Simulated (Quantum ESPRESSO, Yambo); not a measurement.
An input for Yambo 5.3.0 (CaF2 (Fluorite)):

```
HF_and_locXC
gw0
dyson
ppa
em1d
rim_cut
RandQpts= 1000000
RandGvec= 1 RL
EXXRLvcs= 72 Ry
VXCRLvcs= 288 Ry
Chimod= "HARTREE"
% BndsRnXp
 1 | 141 |
%
NGsBlkXp= 15 Ry
% LongDrXp
 1 | 1 | 1 |
%
% GbndRnge
 1 | 141 |
%
DysSolver= "n"
ExtendOut
PPAPntXp= 27.21138 eV
% QPkrange
 1 | 8 | 7 | 17 |
%
GfnQPdb= "E < ./gw2/ndb.QP"
```

```sh
OMP_NUM_THREADS=1 mpirun -n 8 yambo -F gw3.in -J gw3,gw1_W -C gw3 > gw3.log
```

The stored states that it reads are on a 4×4×4 mesh. Symmetry: Fm-3m, No. 225, cubic system. The conventional cell has a = 5.462 Å, b = 5.462 Å, c = 5.462 Å, α = 90.00°, β = 90.00°, γ = 90.00°. Ca has 8 F at 2.37 Å nearest. F has 4 Ca at 2.37 Å nearest. Farther neighbours and most contacts between anions are not listed.

**Question.** How long will it take on 8 MPI ranks of Arm Neoverse N1, shared host, and how much memory?

It took 12 min; on shared hardware allow 5.8 min to 23 min. Peak host memory was 3.0 GiB.

The screening grows as filled bands × empty bands × pairs of k points, times the square of the screening basis for the matrix.

[Paths, hosts, dates, memory and timing lines, banners, echoed tables and standing remarks are left out of the program output.]

[Logs are printed without paths, hosts, clocks, repeated set-up lines and the standing remarks that a program may print on its own settings, such as how far it seeks lower states.]

[Runs of the session that timed out or met a known fault of the program may be left out.]

[Hosts, paths, dates, database ids (printed as entryN), source tags and the programs' standing remarks are cut or masked in the printed files.]

[This study's Quantum ESPRESSO runs used version 7.5.]
